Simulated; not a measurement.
# CuCl (P6_3mc): Grüneisen parameters, part 2 of 2

Wanted: mode Grüneisen parameters of CuCl (P6_3mc).

DFT PBEsol, scalar-relativistic, plane waves, PAW; PAW set soft_1.

So far, highest frequency on the path or at a solved wavevector (cm⁻¹): step 2 (the dispersion) 274.

## Step 4: Phonons at the other volume, volume ratio 0.97

The phonons are repeated at this volume on the same k and q meshes.

Input file input.yaml:

```yaml
crystal:
  lattice:
    - [3.6702647194, 0.0, 0.0]
    - [-1.8351323597, 3.1785424856, 0.0]
    - [0.0, 0.0, 6.1507518679]
  atoms:
    - { symbol: Cu, position: [0.3333333333, 0.6666666667, 0.0098796831] }
    - { symbol: Cu, position: [0.6666666667, 0.3333333333, 0.5098796831] }
    - { symbol: Cl, position: [0.3333333333, 0.6666666667, 0.3751203169] }
    - { symbol: Cl, position: [0.6666666667, 0.3333333333, 0.8751203169] }
kpoints:
  mp_grid: { grid: [12, 12, 6] }
hamiltonian:
  xc: pbesol
  pseudopotentials: { kind: paw, paw: { folder: soft_1 }, xc_functional: pbe }
scf:
  occupations: { method: fixed }
output:
  eigenvalues: true
phonons:
  method: dfpt
  dielectric: true
  rigid_motions: translations
  qmesh: [2, 2, 2]
  temperatures: { t_max: 1000, t_step: 50 }
  qpath:
    path:
      - [[0.0, 0.0, 0.0], [0.5, 0.0, 0.0], [0.33333333, 0.33333333, 0.0], [0.0, 0.0, 0.0], [0.0, 0.0, 0.5], [0.5, 0.0, 0.5], [0.33333333, 0.33333333, 0.5], [0.0, 0.0, 0.5]]
      - [[0.5, 0.0, 0.5], [0.5, 0.0, 0.0]]
      - [[0.33333333, 0.33333333, 0.5], [0.33333333, 0.33333333, 0.0]]
    npoints: 10
```

The run is started by

```sh
$ dft run input.yaml --threads 4 --pin off --max-ram 10240MiB --backend cpu --events-out ev --progress --plain --runs-dir out
```

Numbers of over 12 decimals in the logs are rounded to 6 here.

Output:

```text
[...]
Crystal: 4 atoms, lattice volume = 71.755 Å³
Basis set: ecut = 420 eV, 1377 PW (Γ), exchange–correlation on 50×50×96 points (8 copies of the dense FFT grid, shifted against one another)
Bands: 32, of which v1, the nominal top of the filled ones, is band 26 counted from 1 (25 counted from 0)
Symmetry: 12 space group operations
k-points: 242 of 864 (irreducible under 2 space group operations, time reversal used)
[...]
SCF iter   1: F=—  HF=-15301.986197 eV  |F-HF|=—  |Δ(HF+E_count)|=         —  Δρ=9.35e-2  dr2=5.50e0  ethr=3.10e-3  ⟨swp⟩=5.0  Hψ=28849  notcnv=0  defer=953
[...]
SCF iter  12: F=-15300.629801 eV  HF=-15300.629801 eV  |F-HF|=1.09e-11  |Δ(HF+E_count)|=  5.91e-10  Δρ=1.79e-7  dr2=2.72e-11  ethr=1.00e-12  ⟨swp⟩=12.7  Hψ=56800  notcnv=0
SCF 1 converged in 12 iterations: F = -15300.629801 eV  dr2 = 2.72e-11
[...]
DFPT response loops at Γ: preconditioner auto → Resta (q_TF=auto, 2.586 Å⁻¹)  ε∞=9.5 (no band partly filled); β = 1.00, the filter's whole step (`scf.mixing.beta` (0.50) is not read by the response loops at its default; to damp them type it under 1.00, their step now; it binds the ground state too); Broyden in place of MSR1
── the response to a field inside a basis, on 14×14×8 k-points: an SCF that follows is theirs, and a resumed run solves both again ──
Bands: 27, of which v1, the nominal top of the filled ones, is band 26 counted from 1 (25 counted from 0)
k-points: 224 of 1568 (irreducible under 4 space group operations, time reversal used)
[...]
Eigensolver: Dense (224 Hₖ)
SCF iter   1: F=—  HF=-15300.621977 eV  |F-HF|=—  |Δ(HF+E_count)|=         —  Δρ=4.00e-4  dr2=3.63e-5  ethr=1.00e-1
[...]
SCF iter   6: F=-15300.621977 eV  HF=-15300.621977 eV  |F-HF|=3.03e-9  |Δ(HF+E_count)|=   6.01e-8  Δρ=1.79e-6  dr2=9.56e-10  ethr=3.75e-11
SCF 1 converged in 6 iterations: F = -15300.621977 eV  dr2 = 9.56e-10
[...]
WARN: field response: ε∞ stands inside a basis, on 14×14×8 points; the force constants stand on the 12×12×6 k-mesh, whose period is 12.67 times the interband length at k = (0.0000, 0.0000, 0.0000), direct gap 0.667 eV, under 14: take them and everything formed from them as unconverged, and compare with a denser kpoints.mp_grid
NSCF: frozen V_eff on 76 k-points
[...]
SCF converged after 12 iterations
Free energy (F): -15300.629801 eV
[...]
Internal energy: -15300.629801 eV  (E = F + TS)
E sigma→0 (E₀):  -15300.629801 eV
Fermi energy:    8.462429 eV
[...]
--- Band table (eV; the first three rows and the last of 242) ---
  k-point 0: bands = [... 22 lower, 7.7161, 8.4041, 8.4624, 8.4624, 9.1299, 11.4600, 14.9330, 15.1628, ... 2 higher]
  k-point 1: bands = [... 22 lower, 7.7566, 8.1358, 8.4049, 8.4049, 9.5508, 11.4328, 14.7390, 15.1861, ... 2 higher]
  k-point 2: bands = [... 22 lower, 7.8761, 7.8761, 8.2526, 8.2526, 10.2835, 11.3051, 14.4068, 14.7453, ... 2 higher]
  k-point 241: bands = [... 22 lower, 7.1736, 7.1736, 7.5282, 7.5282, 12.6024, 12.6024, 14.1996, 14.1996, ... 2 higher]
--- Phonons (Γ-DFPT): 4 representative perturbations + reference, on 242 of 864 k-points (Σ response iterations 13) ---
  k mesh reduced under 2 symmetry operations, with k and −k counted as one. Each operation leaves every solved perturbation unchanged. A smaller set is not considered because the run solves the response to a homogeneous field
  ASR residual: 7.642e-5 → 0.000e0 eV/Å²; symmetrization residual: 7.333e-6 eV/Å²
  ASR residual per site (eV/Å²): 4.28e-5 4.28e-5 7.64e-5 7.64e-5
[...]
ε∞ (high-frequency dielectric tensor):
        5.329474    -0.000000    -0.000000
       -0.000000     5.329474    -0.000000
       -0.000000    -0.000000     5.668103
  ε⁰ (static dielectric tensor: ions relaxed, cell fixed):
        6.968848    -0.000000    -0.000000
       -0.000000     6.968848    -0.000000
       -0.000000    -0.000000     7.113047
  ε⁰ − ε∞ (ionic part):
        1.639374     0.000000    -0.000000
        0.000000     1.639374    -0.000000
       -0.000000    -0.000000     1.444944
  softest optical mode at Γ: 32.11 cm⁻¹; the repairs (sum rule, projections) moved no ω² at Γ by more than (1.12 cm⁻¹)²
  Born effective charges Z* (e; rows j = field, columns β = displacement):
    site 0:
         0.95889   -0.00000   -0.00000
         0.00000    0.95889   -0.00000
         0.00000   -0.00000    1.01539
    site 1:
         0.95889   -0.00000   -0.00000
        -0.00000    0.95889    0.00000
         0.00000    0.00000    1.01539
    site 2:
        -0.95889   -0.00000    0.00000
        -0.00000   -0.95889    0.00000
         0.00000    0.00000   -1.01539
    site 3:
        -0.95889    0.00000    0.00000
         0.00000   -0.95889   -0.00000
        -0.00000   -0.00000   -1.01539
  Z* charge neutrality: 7.321e-4 e pre-enforcement
  solved inside a basis spanned on kpoints, on 14×14×8 k-points, its susceptibility summed on 18×18×10: ε∞ is read to err by 1.8e-2, Z* by 2.1e-2 e (field_mesh: kpoints solves on kpoints); Z* is corrected for what the basis lacks
  optical modes at Γ without the LO–TO term, one row a degenerate level:
      ω (cm⁻¹)  modes    IR ((D/Å)²/amu)
         32.11      2             0.0000
        129.03      1             0.0000
        183.86      2             3.7288
        207.38      1             2.0906
        212.58      2             0.0000
        291.51      1             0.0000
  optical modes at Γ + LO–TO along q̂ = [1.0000, 0.0000, 0.0000]:
      ω (cm⁻¹)  modes    IR ((D/Å)²/amu)
         32.11      2             0.0000
        129.03      1             0.0000
        183.86      1             1.8644
        207.38      1             2.0906
        210.24      1             1.8644
        212.58      2             0.0000
        291.51      1             0.0000
  optical modes at Γ + LO–TO along q̂ = [0.0000, 1.0000, 0.0000]:
      ω (cm⁻¹)  modes    IR ((D/Å)²/amu)
         32.11      2             0.0000
        129.03      1             0.0000
        183.86      1             1.8644
        207.38      1             2.0906
        210.24      1             1.8644
        212.58      2             0.0000
        291.51      1             0.0000
  optical modes at Γ + LO–TO along q̂ = [0.0000, 0.0000, 1.0000]:
      ω (cm⁻¹)  modes    IR ((D/Å)²/amu)
         32.11      2             0.0000
        129.03      1             0.0000
        183.86      2             3.7288
        212.58      2             0.0000
        232.31      1             2.0906
        291.51      1             0.0000
--- Phonons (arbitrary-q DFPT): 4 irreducible q on the 2×2×2 mesh ---
[...]
interpolated dispersion: 94 rows × 12 modes
[...]
```

Wall time 7.7 min (4 threads of Arm Neoverse V1, shared host); peak memory 2.2 GiB; 30 min of CPU time.

This step gave:

* sum-rule residual before enforcement: 7.64e-5 eV/Å²
* miss of the charge sum rule: 7.32e-4 e
* estimated error of the dielectric tensor: 0.01820
* estimated error of the Born charges: 0.02077 e
* highest frequency on the path or at a solved wavevector: 291.5 cm⁻¹
* highest optical mode at the zone centre (no LO-TO term): 291.5 cm⁻¹
* lowest optical zone-centre mode: 32.11 cm⁻¹
* mean high-frequency dielectric constant: 5.442
* largest Born charge (third of the trace): 0.9777 e
* mean static dielectric constant: 7.017
* top of the zone-centre spectrum with the field: 291.5 cm⁻¹
* lowest mode on the q mesh (acoustic modes at Γ apart): 27.46 cm⁻¹

Frequencies (cm⁻¹) solved at each irreducible wavevector; negative means imaginary. Frequencies by wavevector, by row:

```tsv
q in reciprocal lattice units	star	mode 1	mode 2	mode 3	mode 4	mode 10	mode 11	mode 12
0 0 0	1	0	0	0	32.1	212.6	212.6	291.5
0 0 -0.5	1	28.3	28.3	28.3	28.3	198.9	261.2	261.2
0 -0.5 0	3	27.5	39.4	46.5	53	263.5	264.1	281.1
0 -0.5 -0.5	3	37.3	37.3	39	39	251.7	274.5	274.5
```

The highest optical mode at the zone centre (no LO-TO term) is 291.5 cm⁻¹, +17.2 cm⁻¹ against the base run.

The log warns of the k mesh: “the force constants stand on the 12×12×6 k-mesh, whose period is 12.67 times the interband length at k = (0.0000, 0.0000, 0.0000), direct gap 0.667 eV, under 14: take them and everything formed from them as unconverged”.

## Step 5: Relaxing at another volume, volume ratio 1.03

The volume is scaled by 1.03 and held, while shape and atoms relax as far as symmetry allows. The modes can then be followed against volume.

input.yaml, the sections that differ from step 4:

```yaml
crystal:
  lattice:
    - [3.7535636091, 0.0, 0.0]
    - [-1.8767818046, 3.2506814402, 0.0]
    - [0.0, 0.0, 6.2445466706]
  atoms:
    - { symbol: Cu, position: [0.3333333333, 0.6666666667, 0.0086890026] }
    - { symbol: Cu, position: [0.6666666667, 0.3333333333, 0.5086890026] }
    - { symbol: Cl, position: [0.3333333333, 0.6666666667, 0.3763109974] }
    - { symbol: Cl, position: [0.6666666667, 0.3333333333, 0.8763109974] }
output:
  forces: true
  stress: true
  eigenvalues: true
relax:
  adjacent_minimum: "off"
  f_tol: 0.001
  max_steps: 60
  cell: { stress_tol: 0.01, fix: [volume] }
# kpoints, hamiltonian, scf: as in step 4
# phonons: removed
```

Output:

```text
[...]
Crystal: 4 atoms, lattice volume = 76.194 Å³
Basis set: ecut = 420 eV, 1521 PW (Γ), exchange–correlation on 54×54×90 points (8 copies of the dense FFT grid, shifted against one another)
Bands: 32, of which v1, the nominal top of the filled ones, is band 26 counted from 1 (25 counted from 0)
Symmetry: 12 space group operations
[...]
k-points: 76 of 864 (time reversal used)
[...]
cell:  # Å, volume = 76.1937 Å³
    - [3.759429, 2.891264157519264e-11, 1.6448214526686867e-19]
    - [-1.879714, 3.255761, 0]
    - [2.736376786335086e-19, 0, 6.225077]
  atoms:
    - { symbol: Cu, position: [0.333333, 0.666667, 0.00792731] }
    - { symbol: Cu, position: [0.666667, 0.333333, 0.507927] }
    - { symbol: Cl, position: [0.333333, 0.666667, 0.377073] }
    - { symbol: Cl, position: [0.666667, 0.333333, 0.877073] }
[key lines of the parts left out:]
SCF converged after 9 iterations
Free energy (F): -15300.631253 eV
Fermi energy:    7.627011 eV
P = ⅓ Tr σ = -1.6979 GPa (-16.979 kbar)
```

Run time: 30 s. Hardware: 4 threads; peak memory 0.46 GiB; 1.9 min of CPU time.

Relaxation path:

```tsv
step	energy less that of the first step (eV)	largest force component (eV/Å)	pressure (GPa)	volume (Å³)
1	0.0000	0.0015	-1.72	76.19
2	-0.0001	0.0038	-1.71	76.19
3	-0.0001	0.0064	-1.70	76.19
4	-0.0001	0.0012	-1.70	76.19
5	-0.0001	0.0000	-1.70	76.19
6*	-0.0001	0.0001	-1.70	76.19
```

Relaxation steps marked * repeat the geometry before them on a plane-wave basis chosen anew for their cell, so energy and pressure can jump there.

The run keeps the 12 symmetry operations that it works with, so distortions that break them were not tested.

```tsv
conventional cell, symmetrised	before	after	change
a (Å)	3.754	3.759	+0.2 %
b (Å)	3.754	3.759	+0.2 %
c (Å)	6.245	6.225	-0.3 %
volume (Å³/atom)	19.05	19.05	-0.0 %
```

The relaxed structure:

```xyz
4
Lattice="3.7594 0.0000 0.0000 -1.8797 3.2558 0.0000 0.0000 0.0000 6.2251" Properties=species:S:1:pos:R:3 pbc="T T T"
Cu    0.0000    2.1705    0.0493
Cu    1.8797    1.0853    3.1619
Cl    0.0000    2.1705    2.3473
Cl    1.8797    1.0853    5.4598
```

This step gave:

```
pressure           : -1.698 GPa
gap on the k-mesh  : 0.5337 eV
volume per atom    : 19.05 Å³
direct gap on mesh : 0.5337 eV
```

The cell shrank by 0.0 % in volume.

## Step 6: Phonons at the other volume, volume ratio 1.03

The phonons are repeated at this volume on the same k and q meshes.

Input file input.yaml:

```yaml
crystal:
  lattice:
    - [3.7594287747, 0.0, 0.0]
    - [-1.8797143874, 3.2557608226, 0.0]
    - [0.0, 0.0, 6.225077367]
  atoms:
    - { symbol: Cu, position: [0.3333333333, 0.6666666667, 0.0079273085] }
    - { symbol: Cu, position: [0.6666666667, 0.3333333333, 0.5079273085] }
    - { symbol: Cl, position: [0.3333333333, 0.6666666667, 0.3770726915] }
    - { symbol: Cl, position: [0.6666666667, 0.3333333333, 0.8770726915] }
kpoints:
  mp_grid: { grid: [12, 12, 6] }
hamiltonian:
  xc: pbesol
  pseudopotentials: { kind: paw, paw: { folder: soft_1 }, xc_functional: pbe }
scf:
  occupations: { method: fixed }
output:
  eigenvalues: true
phonons:
  method: dfpt
  dielectric: true
  rigid_motions: translations
  qmesh: [2, 2, 2]
  temperatures: { t_max: 1000, t_step: 50 }
  qpath:
    path:
      - [[0.0, 0.0, 0.0], [0.5, 0.0, 0.0], [0.33333333, 0.33333333, 0.0], [0.0, 0.0, 0.0], [0.0, 0.0, 0.5], [0.5, 0.0, 0.5], [0.33333333, 0.33333333, 0.5], [0.0, 0.0, 0.5]]
      - [[0.5, 0.0, 0.5], [0.5, 0.0, 0.0]]
      - [[0.33333333, 0.33333333, 0.5], [0.33333333, 0.33333333, 0.0]]
    npoints: 10
```

Output:

```text
[...]
Crystal: 4 atoms, lattice volume = 76.194 Å³
Basis set: ecut = 420 eV, 1521 PW (Γ), exchange–correlation on 54×54×96 points (8 copies of the dense FFT grid, shifted against one another)
Bands: 32, of which v1, the nominal top of the filled ones, is band 26 counted from 1 (25 counted from 0)
Symmetry: 12 space group operations
[...]
ω (cm⁻¹)  modes    IR ((D/Å)²/amu)
[...]
optical modes at Γ + LO–TO along q̂ = [0.0000, 0.0000, 1.0000]:
      ω (cm⁻¹)  modes    IR ((D/Å)²/amu)
[...]
150.20      2             4.4475
        180.40      2             0.0000
        197.51      1             2.4459
        258.68      1             0.0000
--- Phonons (arbitrary-q DFPT): 4 irreducible q on the 2×2×2 mesh ---
[...]
interpolated dispersion: 94 rows × 12 modes
[...]
[key lines of the parts left out:]
SCF converged after 12 iterations
Free energy (F): -15300.631253 eV
Fermi energy:    7.627013 eV
```

Wall time 7.7 min (4 threads); peak memory 2.3 GiB.

Numbers from this step:

```
sum-rule residual before enforcement                    : 1.20e-4 eV/Å²
miss of the charge sum rule                             : 7.55e-4 e
estimated error of the dielectric tensor                : 0.03636
estimated error of the Born charges                     : 0.02036 e
highest frequency on the path or at a solved wavevector : 258.7 cm⁻¹
mean frequency                                          : 138.5 cm⁻¹
Debye temperature (second moment)                       : 295 K
logarithmic mean frequency                              : 111.5 cm⁻¹
highest optical mode at the zone centre (no LO-TO term) : 258.7 cm⁻¹
lowest optical zone-centre mode                         : 39.35 cm⁻¹
mean high-frequency dielectric constant                 : 5.468
largest Born charge (third of the trace)                : 1.064 e
mean static dielectric constant                         : 8.157
top of the zone-centre spectrum with the field          : 258.7 cm⁻¹
lowest mode on the q mesh (acoustic modes at Γ apart)   : 32.9 cm⁻¹
zero-point energy per atom                              : 25.76 meV
```

The highest optical mode at the zone centre (no LO-TO term) is 258.7 cm⁻¹, -15.6 cm⁻¹ against the base run.

The log warns of the k mesh: “the force constants stand on the 12×12×6 k-mesh, whose period is 12.28 times the interband length at k = (0.0000, 0.0000, 0.0000), direct gap 0.534 eV, under 14: take them and everything formed from them as unconverged”.

## Step 7: Grüneisen parameters

The Grüneisen parameter of a mode is minus the logarithmic change of its frequency with volume, −d ln ω / d ln V; weighted by heat capacity it gives the expansion.

This step gave:

| Item | Value |
| --- | --- |
| bulk modulus | 61.9 GPa |

The phonon branches at the labelled points (cm⁻¹):

```tsv
point	branch 1	branch 2	branch 3	branch 4	branch 9	branch 10	branch 11	branch 12
Γ	0	0	0	36	197	197	198	274
halfway	25	27	41	64	214	221	229	267
M	33	44	47	54	230	249	249	263
halfway	44	44	52	63	233	245	249	260
K	42	42	63	70	234	242	242	258
halfway	30	39	53	58	215	230	232	265
Γ	0	0	0	36	197	197	198	274
halfway	19	19	36	36	193	193	222	265
A	31	31	31	31	183	183	243	243
halfway	38	38	51	51	217	217	243	243
L	42	42	43	43	231	231	260	260
halfway	36	36	59	59	234	234	256	256
H	33	33	69	69	244	244	248	248
halfway	43	43	51	51	222	222	244	244
A	31	31	31	31	183	183	243	243
jump to L	42	42	43	43	231	231	260	260
halfway	36	44	44	50	226	242	253	264
M	33	44	47	54	230	249	249	263
jump to H	33	33	69	69	244	244	248	248
halfway	38	38	66	70	234	246	246	254
K	42	42	63	70	234	242	242	258
```

The same for volume x 0.97:

```tsv
point	branch 1	branch 2	branch 3	branch 4	branch 9	branch 10	branch 11	branch 12
Γ	0	0	0	32	210	213	213	292
M	28	39	46	53	246	264	264	281
K	40	40	61	68	247	262	262	275
Γ	0	0	0	32	210	213	213	292
A	28	28	28	28	199	199	261	261
L	37	37	39	39	252	252	274	274
H	26	26	67	67	260	260	264	264
A	28	28	28	28	199	199	261	261
L	37	37	39	39	252	252	274	274
M	28	39	46	53	246	264	264	281
H	26	26	67	67	260	260	264	264
K	40	40	61	68	247	262	262	275
```

The same for volume x 1.03:

```tsv
point	branch 1	branch 2	branch 3	branch 4	branch 9	branch 10	branch 11	branch 12
Γ	0	0	0	39	180	180	185	259
M	36	47	48	54	214	235	235	247
K	43	43	64	71	222	223	223	243
Γ	0	0	0	39	180	180	185	259
A	33	33	33	33	166	166	227	227
L	44	44	46	46	213	213	246	246
H	36	36	70	70	228	228	234	234
A	33	33	33	33	166	166	227	227
L	44	44	46	46	213	213	246	246
M	36	47	48	54	214	235	235	247
H	36	36	70	70	228	228	234	234
K	43	43	64	71	222	223	223	243
```

Mode Grueneisen parameter -dln(w)/dln(V), modes matched by rank; at Γ the acoustic branches take the value of a neighbouring point of the path. The mode Grüneisen parameters at the labelled points ():

```tsv
point	branch 1	branch 2	branch 3	branch 4	branch 9	branch 10	branch 11	branch 12
Γ	-5.19	-5.43	1.37	-3.41	2.55	2.74	2.34	1.99
halfway	-5.03	-2.90	-3.33	-0.26	2.47	2.08	2.07	2.15
M	-4.58	-3.04	-0.42	-0.47	2.28	1.94	1.92	2.17
halfway	-0.82	-1.06	-1.57	-0.86	2.22	1.93	2.26	2.12
K	-1.05	-1.05	-0.88	-0.69	1.82	2.68	2.68	2.03
halfway	-2.48	-2.11	-1.73	-0.34	2.29	2.06	2.10	2.20
Γ	-4.76	-5.07	1.33	-3.41	2.55	2.74	2.34	1.99
halfway	-2.13	-2.13	-3.06	-3.06	2.80	2.80	2.60	2.07
A	-2.51	-2.51	-2.51	-2.51	3.01	3.01	2.32	2.32
halfway	-2.95	-2.95	-0.83	-0.83	2.61	2.61	2.21	2.21
L	-2.94	-2.94	-2.60	-2.60	2.79	2.79	1.82	1.82
halfway	-4.25	-4.25	-1.05	-1.05	2.60	2.60	1.87	1.87
H	-5.73	-5.73	-0.68	-0.68	2.17	2.17	1.98	1.98
halfway	-2.32	-2.32	-0.89	-0.89	2.63	2.63	2.14	2.14
A	-2.51	-2.51	-2.51	-2.51	3.01	3.01	2.32	2.32
jump to L	-2.94	-2.94	-2.60	-2.60	2.79	2.79	1.82	1.82
halfway	-3.67	-2.48	-2.20	-1.08	2.66	2.35	1.84	1.96
M	-4.58	-3.04	-0.42	-0.47	2.28	1.94	1.92	2.17
jump to H	-5.73	-5.73	-0.68	-0.68	2.17	2.17	1.98	1.98
halfway	-2.64	-2.64	-0.79	-0.65	2.27	2.16	2.16	2.07
K	-1.05	-1.05	-0.88	-0.69	1.82	2.68	2.68	2.03
```

## Step 8: Summary of results

```json
{"bulk modulus": "61.9 GPa", "gap deformation potential": "-2.23 eV"}
```

No expansion is given, because the q mesh is too coarse for sums over the spectrum. Without the field, the highest optical mode at Γ goes from 292 to 259 cm⁻¹ as the cell grows, a Grüneisen parameter of 1.99. Mode parameters on the path run from -5.7 to 3.9, with a median of 2.0. Modes with negative values stiffen as the cell grows and pull against the expansion. Branches are matched by rank, so values near crossings are rough. With the field response the log warns that the k mesh is coarse for the force constants too, so the frequencies may not be converged. The q mesh stands for a supercell only 7.4 Å across, so branches between the solved wavevectors are rough. The program warns that the interpolation holds no quadrupole term, so branches close to Γ can be off in this crystal. In at least one run the field response is not settled by the k meshes in reach, so its dielectric tensor, Born charges and longitudinal modes are rough. The PAW files were made for PBE and serve the other functionals too.

[Logs are printed without paths, hosts, clocks, repeated set-up lines and the standing remarks that a program may print on its own settings, such as how far it seeks lower states.]

[Hosts, paths, dates, database ids (printed as entryN), source tags and the programs' standing remarks are cut or masked in the printed files.]
